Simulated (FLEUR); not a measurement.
# How all numerical settings together moves the magnetism of Fe2B, part 3 of 3

Aim: see how far the moments and order energies of Fe2B move with all numerical settings together, and what each rung costs.

FLEUR MaX-R8.1; PBE; all-electron FLAPW, Dirac cores, scalar-relativistic bands.

So far, largest spin moment in the muffin-tin sphere (μB): step 2 (rung 1 (Kmax 2.6 1/bohr, mesh 4×4×4), start ferro ++++) 1.90; step 3 (rung 1 (Kmax 2.6 1/bohr, mesh 4×4×4), start antiferro ++--) 1.15; step 4 (rung 2 (Kmax 3.2 1/bohr, mesh 6×6×6), start ferro ++++) 1.86; step 6 (rung 3 (Kmax 4 1/bohr, mesh 8×8×8), start ferro ++++) 1.97; step 7 (rung 3 (Kmax 4 1/bohr, mesh 8×8×8), start antiferro ++--) 1.04.

The database entry behind the starting cell differs from later determinations by our own check (0.1 to 0.3 % short, probably kX units), so it need not match the best structure at ambient conditions.

### Step 8. Rung 4 (Kmax 4.6 1/bohr, mesh 12×12×12), start ferro ++++

The k list default-1 (kpts.xml, not shown) is a Γ-centred 12×12×12 mesh.

File inp.xml:

```
<?xml version="1.0" encoding="UTF-8" standalone="no"?>
<fleurInput fleurInputVersion="0.39">
   <comment>
      Fe2B
   </comment>
   <calculationSetup>
      <cutoffs Kmax="4.6" Gmax="13.8" GmaxXC="13.8" numbands="0"/>
      <scfLoop itmax="90" minDistance="0.00002" maxIterBroyd="15" imix="Anderson" alpha="0.05" precondParam="0.0" spinf="2.0" sdNocoIR="T"/>
      <coreElectrons ctail="T" frcor="F" kcrel="0" coretail_lmax="0"/>
      <xcFunctional name="pbe" relativisticCorrections="F"/>
      <magnetism jspins="2"/>
      <soc l_soc="F" theta="0.0" phi="0.0" spav="F"/>
      <expertModes spex="0" secvar="F"/>
      <geometryOptimization l_f="F" forcealpha="1.0" forcemix="BFGS" epsdisp="0.00001" epsforce="0.00001"/>
      <ldaU l_linMix="F" mixParam="0.05" spinf="1.0"/>
   </calculationSetup>
   <cell>
      <bzIntegration valenceElectrons="70.0" mode="hist" fermiSmearingEnergy="0.00293995">
         <kPointListSelection listName="default-1"/>
         <xi:include xmlns:xi="http://www.w3.org/2001/XInclude" href="kpts.xml"> </xi:include>
      </bzIntegration>
      <xi:include xmlns:xi="http://www.w3.org/2001/XInclude" href="sym.xml"> </xi:include>
      <bulkLattice scale="1.0">
         <bravaisMatrix>
            <row-1>   -4.8178567546676998     4.8178567546676998     4.0062193841519997</row-1>
            <row-2>    4.8178567546676998    -4.8178567546676998     4.0062193841519997</row-2>
            <row-3>    4.8178567546676998     4.8178567546676998    -4.0062193841519997</row-3>
         </bravaisMatrix>
      </bulkLattice>
   </cell>
   <atomSpecies>
      <species name="Iron (Fe) 2.801" element="Fe" atomicNumber="26">
         <mtSphere radius="2.05" gridPoints="677" logIncrement="0.018"/>
         <atomicCutoffs lmax="10" lnonsphr="8"/>
         <electronConfig flipSpins="F">
            <coreConfig>(1s1/2) (2s1/2) (2p1/2) (2p3/2)</coreConfig>
            <valenceConfig>(3s1/2) (3p1/2) (3p3/2) (4s1/2) (3d3/2) (3d5/2)</valenceConfig>
            <stateOccupation state="(3d3/2)" spinUp="1.4005" spinDown="0.9995"/>
            <stateOccupation state="(3d5/2)" spinUp="3.0" spinDown="0.6"/>
         </electronConfig>
         <energyParameters s="4" p="4" d="3" f="4"/>
         <lo type="SCLO" l="0" n="3" eDeriv="0"/>
         <lo type="SCLO" l="1" n="3" eDeriv="0"/>
      </species>
      <species name="Boron (B)" element="B" atomicNumber="5">
         <mtSphere radius="1.95" gridPoints="645" logIncrement="0.016"/>
         <atomicCutoffs lmax="10" lnonsphr="8"/>
         <electronConfig flipSpins="F">
            <coreConfig>(1s1/2)</coreConfig>
            <valenceConfig>(2s1/2) (2p1/2) (2p3/2)</valenceConfig>
            <stateOccupation state="(2p1/2)" spinUp="0.166667" spinDown="0.166667"/>
            <stateOccupation state="(2p3/2)" spinUp="0.333333" spinDown="0.333333"/>
         </electronConfig>
         <energyParameters s="2" p="2" d="3" f="4"/>
      </species>
   </atomSpecies>
   <atomGroups>
      <atomGroup species="Iron (Fe) 2.801">
         <relPos label="                   1">.1670000000 -.3330000000 -.1660000000</relPos>
         <relPos label="                   2">.3330000000 .1670000000 1.000/2.000</relPos>
         <relPos label="                   3">-.1670000000 .3330000000 .1660000000</relPos>
         <relPos label="                   4">-.3330000000 -.1670000000 1.000/2.000</relPos>
         <force calculate="T" relaxXYZ="TTT"/>
      </atomGroup>
      <atomGroup species="Boron (B)">
         <relPos label="                   5">-1.000/4.000 -1.000/4.000 .0000000000</relPos>
         <relPos label="                   6">1.000/4.000 1.000/4.000 .0000000000</relPos>
         <force calculate="T" relaxXYZ="TTT"/>
      </atomGroup>
   </atomGroups>
   <output dos="F" band="F" slice="F">
      <bandDOS minEnergy="-.5*Htr" maxEnergy="0.5*Htr" sigma="0.015" storeEVData="T"/>
      <plotting iplot="0" polar="F">
         <plot TwoD="T" vec1="  1.0  0.0  0.0" vec2="  0.0  1.0  0.0" vec3="  0.0  0.0  1.0" zero="  0.0  0.0  0.0" file="plot"/>
      </plotting>
      <moessbauerParams electricFieldGradient="F" isomerShift="F" coreHyperfine="F" valenceHyperfine="F"/>
   </output>
</fleurInput>
```

File crystal.txt:

```
Fe2B
&input film=F cartesian=F /
-2.54950000000  2.54950000000  2.12000000000
2.54950000000  -2.54950000000  2.12000000000
2.54950000000  2.54950000000  -2.12000000000
1.8897261246
1.0 1.0 1.0

6
26 0.16700000000  0.66700000000  0.83400000000 : 2.801
26 0.33300000000  0.16700000000  0.50000000000 : 2.801
26 0.83300000000  0.33300000000  0.16600000000 : 2.801
26 0.66700000000  0.83300000000  0.50000000000 : 2.801
5 0.75000000000  0.75000000000  0.00000000000
5 0.25000000000  0.25000000000  0.00000000000

&kpt div1=12 div2=12 div3=12 gamma=T /
```

On the command line:

```sh
> OMP_NUM_THREADS=1 inpgen -f crystal.txt > inpgen.log  # inp.xml is then edited as shown
> OMP_NUM_THREADS=1 mpirun -n 4 fleur_MPI > fleur.log
```

The program printed:

```text
[banner, memory and clock lines left out]
Welcome to FLEUR        (www.flapw.de)
      MaX-Release 8.1          (www.max-centre.eu)

 ========== k-point set info ==========
 Selected k-point list: default-1
 k-point list type: mesh
 0 x 0 x 0
 Number of k points: 164

 [... set-up left out ...]
 Iteration:     1   Distance:      18.42334763 me/bohr^3
Nuclear radius smaller than smallest radial mesh point for atom type 2 -- skipping its core isomer shift
 Iteration:     2   Distance:      14.50956864 me/bohr^3
[...]
<sumOfEigenvalues value="    -2954.6327272161">
               <coreElectrons value="-2909.4441631541"/>
               <valenceElectrons value="-45.1885640620"/>
            </sumOfEigenvalues>
         [... left out ...]
            <freeEnergy value="-5140.9924895276"/>
            <extrapolationTo0K value="-5140.9907436221"/>
         </totalEnergy>
         <densityConvergence units="me/bohr^3">
            <chargeDensity spin="1" distance="0.0000070244"/>
            <chargeDensity spin="2" distance="0.0000079040"/>
            <overallChargeDensity distance="0.0000091071"/>
            <spinDensity distance="0.0000118615"/>
         </densityConvergence>
      </iteration>
```

Elapsed: 8.4 min, on 4 MPI ranks of Intel Xeon Platinum 8259CL at 2.50GHz (Skylake/Cascade Lake), shared host; peak memory 0.44 GiB.

Read from the output:

| Quantity | Value |
| --- | --- |
| free energy | -139893.5323 eV |
| program's band gap on this mesh (in a metal only a level spacing) | 0.003656 eV |
| magnetization | 7.532 μB |
| final state | ferromagnetic, with opposed induced moments |
| largest moment | 1.978 μB |

The largest moment moves by +0.01 μB from rung 3, at 6.0 times its CPU time.

### Step 9. Rung 4 (Kmax 4.6 1/bohr, mesh 12×12×12), start antiferro ++--

Edit inp.xml of step 8 so:

```diff
@@ -44,2 +44,15 @@
       </species>
+      <species name="Iron (Fe) -2.801" element="Fe" atomicNumber="26">
+         <mtSphere radius="2.05" gridPoints="677" logIncrement="0.018"/>
+         <atomicCutoffs lmax="10" lnonsphr="8"/>
+         <electronConfig flipSpins="F">
+            <coreConfig>(1s1/2) (2s1/2) (2p1/2) (2p3/2)</coreConfig>
+            <valenceConfig>(3s1/2) (3p1/2) (3p3/2) (4s1/2) (3d3/2) (3d5/2)</valenceConfig>
+            <stateOccupation state="(3d3/2)" spinUp="0.9995" spinDown="1.4005"/>
+            <stateOccupation state="(3d5/2)" spinUp="0.6" spinDown="3.0"/>
+         </electronConfig>
+         <energyParameters s="4" p="4" d="3" f="4"/>
+         <lo type="SCLO" l="0" n="3" eDeriv="0"/>
+         <lo type="SCLO" l="1" n="3" eDeriv="0"/>
+      </species>
       <species name="Boron (B)" element="B" atomicNumber="5">
@@ -60,2 +73,5 @@
          <relPos label="                   2">.3330000000 .1670000000 1.000/2.000</relPos>
+         <force calculate="T" relaxXYZ="TTT"/>
+      </atomGroup>
+      <atomGroup species="Iron (Fe) -2.801">
          <relPos label="                   3">-.1670000000 .3330000000 .1660000000</relPos>
```

Edit crystal.txt of step 8 so:

```diff
@@ -11,4 +11,4 @@
 26 0.33300000000  0.16700000000  0.50000000000 : 2.801
-26 0.83300000000  0.33300000000  0.16600000000 : 2.801
-26 0.66700000000  0.83300000000  0.50000000000 : 2.801
+26 0.83300000000  0.33300000000  0.16600000000 : -2.801
+26 0.66700000000  0.83300000000  0.50000000000 : -2.801
 5 0.75000000000  0.75000000000  0.00000000000
```

The program printed:

```text
[banner, memory and clock lines left out]
Welcome to FLEUR        (www.flapw.de)
      MaX-Release 8.1          (www.max-centre.eu)

 ========== k-point set info ==========
 Selected k-point list: default-1
 k-point list type: mesh
 12 x 12 x 12
 Number of k points: 280

 [... set-up left out ...]
 Iteration:     1   Distance:      20.86177953 me/bohr^3
Nuclear radius smaller than smallest radial mesh point for atom type 3 -- skipping its core isomer shift
 Iteration:     2   Distance:      17.38632157 me/bohr^3
[...]
<sumOfEigenvalues value="    -2954.9932195112">
               <coreElectrons value="-2909.7335374552"/>
               <valenceElectrons value="-45.2596820559"/>
            </sumOfEigenvalues>
         [... left out ...]
            <freeEnergy value="-5140.9622620155"/>
            <extrapolationTo0K value="-5140.9581775797"/>
         </totalEnergy>
         <densityConvergence units="me/bohr^3">
            <chargeDensity spin="1" distance="0.0000050155"/>
            <chargeDensity spin="2" distance="0.0000051067"/>
            <overallChargeDensity distance="0.0000056633"/>
            <spinDensity distance="0.0000083901"/>
         </densityConvergence>
      </iteration>
```

It took 73 min on 4 MPI ranks; peak memory 0.82 GiB.

Read from the output:

- free energy: -139892.7098 eV
- program's band gap on this mesh (in a metal only a level spacing): 3.68e-7 eV
- magnetization: 0 μB
- final state: antiferromagnetic
- largest moment: 1.046 μB

This start lies +205.6 meV a seeded atom from the first, a change of +0.4 meV since rung 3; its largest moment is 1.05 μB.

### Step 10. A faulty input

A slip in the input shows what the program catches and what it lets pass.

File inp.xml:

```
<?xml version="1.0" encoding="UTF-8" standalone="no"?>
<fleurInput fleurInputVersion="0.39">
   <comment>
      Fe2B
   </comment>
   <calculationSetup>
      <cutoffs Kmax="4.0" Gmax="12.0" GmaxXC="12.0" numbands="0"/>
      <scfLoop itmax="100" minDistance="0.00002" maxIterBroyd="15" imix="straight" alpha="0.003" precondParam="0.0" spinf="2.0" sdNocoIR="T"/>
      <coreElectrons ctail="T" frcor="F" kcrel="0" coretail_lmax="0"/>
      <xcFunctional name="pbe" relativisticCorrections="F"/>
      <magnetism jspins="2"/>
      <soc l_soc="F" theta="0.0" phi="0.0" spav="F"/>
      <expertModes spex="0" secvar="F"/>
      <geometryOptimization l_f="F" forcealpha="1.0" forcemix="BFGS" epsdisp="0.00001" epsforce="0.00001"/>
      <ldaU l_linMix="F" mixParam="0.05" spinf="1.0"/>
   </calculationSetup>
   <cell>
      <bzIntegration valenceElectrons="70.0" mode="hist" fermiSmearingEnergy="0.00293995">
         <kPointListSelection listName="default-1"/>
         <xi:include xmlns:xi="http://www.w3.org/2001/XInclude" href="kpts.xml"> </xi:include>
      </bzIntegration>
      <xi:include xmlns:xi="http://www.w3.org/2001/XInclude" href="sym.xml"> </xi:include>
      <bulkLattice scale="1.0">
         <bravaisMatrix>
            <row-1>   -4.8178567546676998     4.8178567546676998     4.0062193841519997</row-1>
            <row-2>    4.8178567546676998    -4.8178567546676998     4.0062193841519997</row-2>
            <row-3>    4.8178567546676998     4.8178567546676998    -4.0062193841519997</row-3>
         </bravaisMatrix>
      </bulkLattice>
   </cell>
   <atomSpecies>
      <species name="Iron (Fe) 2.801" element="Fe" atomicNumber="26">
         <mtSphere radius="2.05" gridPoints="677" logIncrement="0.018"/>
         <atomicCutoffs lmax="8" lnonsphr="6"/>
         <electronConfig flipSpins="F">
            <coreConfig>(1s1/2) (2s1/2) (2p1/2) (2p3/2)</coreConfig>
            <valenceConfig>(3s1/2) (3p1/2) (3p3/2) (4s1/2) (3d3/2) (3d5/2)</valenceConfig>
            <stateOccupation state="(3d3/2)" spinUp="1.4005" spinDown="0.9995"/>
            <stateOccupation state="(3d5/2)" spinUp="3.0" spinDown="0.6"/>
         </electronConfig>
         <energyParameters s="4" p="4" d="3" f="4"/>
         <lo type="SCLO" l="0" n="3" eDeriv="0"/>
         <lo type="SCLO" l="1" n="3" eDeriv="0"/>
      </species>
      <species name="Boron (B)" element="B" atomicNumber="5">
         <mtSphere radius="1.95" gridPoints="645" logIncrement="0.016"/>
         <atomicCutoffs lmax="8" lnonsphr="6"/>
         <electronConfig flipSpins="F">
            <coreConfig>(1s1/2)</coreConfig>
            <valenceConfig>(2s1/2) (2p1/2) (2p3/2)</valenceConfig>
            <stateOccupation state="(2p1/2)" spinUp="0.166667" spinDown="0.166667"/>
            <stateOccupation state="(2p3/2)" spinUp="0.333333" spinDown="0.333333"/>
         </electronConfig>
         <energyParameters s="2" p="2" d="3" f="4"/>
      </species>
   </atomSpecies>
   <atomGroups>
      <atomGroup species="Iron (Fe) 2.801">
         <relPos label="                   1">.1670000000 -.3330000000 -.1660000000</relPos>
         <relPos label="                   2">.3330000000 .1670000000 1.000/2.000</relPos>
         <relPos label="                   3">-.1670000000 .3330000000 .1660000000</relPos>
         <relPos label="                   4">-.3330000000 -.1670000000 1.000/2.000</relPos>
         <force calculate="T" relaxXYZ="TTT"/>
      </atomGroup>
      <atomGroup species="Boron (B)">
         <relPos label="                   5">-1.000/4.000 -1.000/4.000 .0000000000</relPos>
         <relPos label="                   6">1.000/4.000 1.000/4.000 .0000000000</relPos>
         <force calculate="T" relaxXYZ="TTT"/>
      </atomGroup>
   </atomGroups>
   <output dos="F" band="F" slice="F">
      <bandDOS minEnergy="-.5*Htr" maxEnergy="0.5*Htr" sigma="0.015" storeEVData="T"/>
      <plotting iplot="0" polar="F">
         <plot TwoD="T" vec1="  1.0  0.0  0.0" vec2="  0.0  1.0  0.0" vec3="  0.0  0.0  1.0" zero="  0.0  0.0  0.0" file="plot"/>
      </plotting>
      <moessbauerParams electricFieldGradient="F" isomerShift="F" coreHyperfine="F" valenceHyperfine="F"/>
   </output>
</fleurInput>
```

File crystal.txt:

```
Fe2B
&input film=F cartesian=F /
-2.54950000000  2.54950000000  2.12000000000
2.54950000000  -2.54950000000  2.12000000000
2.54950000000  2.54950000000  -2.12000000000
1.8897261246
1.0 1.0 1.0

6
26 0.16700000000  0.66700000000  0.83400000000 : 2.801
26 0.33300000000  0.16700000000  0.50000000000 : 2.801
26 0.83300000000  0.33300000000  0.16600000000 : 2.801
26 0.66700000000  0.83300000000  0.50000000000 : 2.801
5 0.75000000000  0.75000000000  0.00000000000
5 0.25000000000  0.25000000000  0.00000000000

&kpt div1=12 div2=12 div3=12 gamma=T /
```

The program printed:

```text
[banner, memory and clock lines left out]
Welcome to FLEUR        (www.flapw.de)
      MaX-Release 8.1          (www.max-centre.eu)

 ========== k-point set info ==========
 Selected k-point list: default-1
 k-point list type: mesh
 0 x 0 x 0
 Number of k points: 164

 [... set-up left out ...]
 Iteration:     1   Distance:      19.26768252 me/bohr^3
Nuclear radius smaller than smallest radial mesh point for atom type 2 -- skipping its core isomer shift
 Iteration:     2   Distance:      18.89088059 me/bohr^3
Nuclear radius smaller than smallest radial mesh point for atom type 2 -- skipping its core isomer shift
 Iteration:     3   Distance:      18.52304469 me/bohr^3
Nuclear radius smaller than smallest radial mesh point for atom type 2 -- skipping its core isomer shift
 Iteration:     4   Distance:      18.16398833 me/bohr^3
Nuclear radius smaller than smallest radial mesh point for atom type 2 -- skipping its core isomer shift
 Iteration:     5   Distance:      17.81352820 me/bohr^3
Nuclear radius smaller than smallest radial mesh point for atom type 2 -- skipping its core isomer shift
 Iteration:     6   Distance:      17.47148659 me/bohr^3
Nuclear radius smaller than smallest radial mesh point for atom type 2 -- skipping its core isomer shift
 Iteration:     7   Distance:      17.13769311 me/bohr^3
Nuclear radius smaller than smallest radial mesh point for atom type 2 -- skipping its core isomer shift
 Iteration:     8   Distance:      16.81196509 me/bohr^3
Nuclear radius smaller than smallest radial mesh point for atom type 2 -- skipping its core isomer shift
[... lines left out ...]
Nuclear radius smaller than smallest radial mesh point for atom type 2 -- skipping its core isomer shift
 Iteration:    24   Distance:      12.56813522 me/bohr^3
Nuclear radius smaller than smallest radial mesh point for atom type 2 -- skipping its core isomer shift
 Iteration:    25   Distance:      12.35588878 me/bohr^3
Nuclear radius smaller than smallest radial mesh point for atom type 2 -- skipping its core isomer shift
 Iteration:    26   Distance:      12.14906519 me/bohr^3
Nuclear radius smaller than smallest radial mesh point for atom type 2 -- skipping its core isomer shift
 Iteration:    27   Distance:      11.94753707 me/bohr^3
Nuclear radius smaller than smallest radial mesh point for atom type 2 -- skipping its core isomer shift
 Iteration:    28   Distance:      11.75118363 me/bohr^3
Nuclear radius smaller than smallest radial mesh point for atom type 2 -- skipping its core isomer shift
 Iteration:    29   Distance:      11.55988138 me/bohr^3

--- out.xml (last complete iteration) ---
<iteration numberForCurrentRun="   28" overallNumber="   28">
         [... left out ...]
         <bandgap value="0.0028992421" units="eV"/>
         <sumValenceSingleParticleEnergies value="-45.5053721600" units="Htr"/>
         <FermiEnergy value="0.4571266347" units="Htr"/>
         [... left out ...]
         <magneticMomentsInMTSpheres units="muBohr">
            <globalMagMoment atomType="1" vec="0.00000   0.00000   2.25061"/>
            <globalMagMoment atomType="2" vec="0.00000   0.00000  -0.12555"/>
         </magneticMomentsInMTSpheres>
         [... left out ...]
         <totalEnergy value="    -5140.9689996733" units="Htr">
            <sumOfEigenvalues value="    -2954.3122407954">
               <coreElectrons value="-2908.8068686354"/>
               <valenceElectrons value="-45.5053721600"/>
            </sumOfEigenvalues>
         [... left out ...]
            <freeEnergy value="-5140.9721220830"/>
            <extrapolationTo0K value="-5140.9705608782"/>
         </totalEnergy>
         <densityConvergence units="me/bohr^3">
            <chargeDensity spin="1" distance="9.9277812947"/>
            <chargeDensity spin="2" distance="5.3954228465"/>
            <overallChargeDensity distance="11.7511836303"/>
            <spinDensity distance="10.8283212708"/>
         </densityConvergence>
      </iteration>
```

It took 4 min on 4 MPI ranks; peak memory 0.32 GiB.

The run was cut off at its time limit.

The fault in the input: linear mixing far too weak.

After 29 cycles the density distance stands at 12 me/bohr³, falling at every cycle, but slowly.

Each cycle moves so little that the limit comes first; a mixer with history is the cure.

### Step 11. The rungs together

Ladder, by row:

```
rung  Kmax (1/bohr)      mesh  lmax, lnonsphr  state from the first start  state from the second start  second less first (meV a seeded atom)  moment, first (μB)  moment, second (μB)  CPU time (s), all starts
   1            2.6     4x4x4            6, 4               ferromagnetic            antiferromagnetic                                    282               1.901                 1.15                     200.5
   3              4     8x8x8            8, 6               ferromagnetic            antiferromagnetic                                  205.2               1.971                 1.04                      2285
   4            4.6  12x12x12           10, 8               ferromagnetic            antiferromagnetic                                  205.6               1.978                1.046                     19533
```

### Step 12. Results

```yaml
range_of_the_moment_in_the_table_first_start: 1.90 to 1.98 μB
range_of_cpu_time: 3.3 min to 5.4 h
range_of_the_energy_difference: 205 to 282 meV a seeded atom
first_rung_from_which_all_stay_within_10_mev_of_the_last_moments_within_0p06_mu_b: 3
```

In words: From rung 3 on the result stays within 0.41 meV of the last rung, inside the margin of 10 meV (5 % of the last value, 2 meV at least; moments within 0.06 μB), at 12 % of the last rung's cost. The first start ends lower on every rung, so the sign of the difference is steady; whether functional and cell give the true order is another matter. Rung 2 gave no pair of finished runs and is missing from the table. Differences are of free energies, so a wide smearing enters them.

[Logs and program files are shortened in this print: banners, set-up blocks, solver, clock and traceback lines can be left out without a mark of their own.]

[Logs are printed without paths, hosts, clocks, repeated set-up lines and the standing remarks that a program may print on its own settings, such as how far it seeks lower states.]

[Hosts, paths, dates, database ids (printed as entryN), source tags and the programs' standing remarks are cut or masked in the printed files.]

[Where a cell is said to come from a database of computed structures, the database is the Materials Project.]
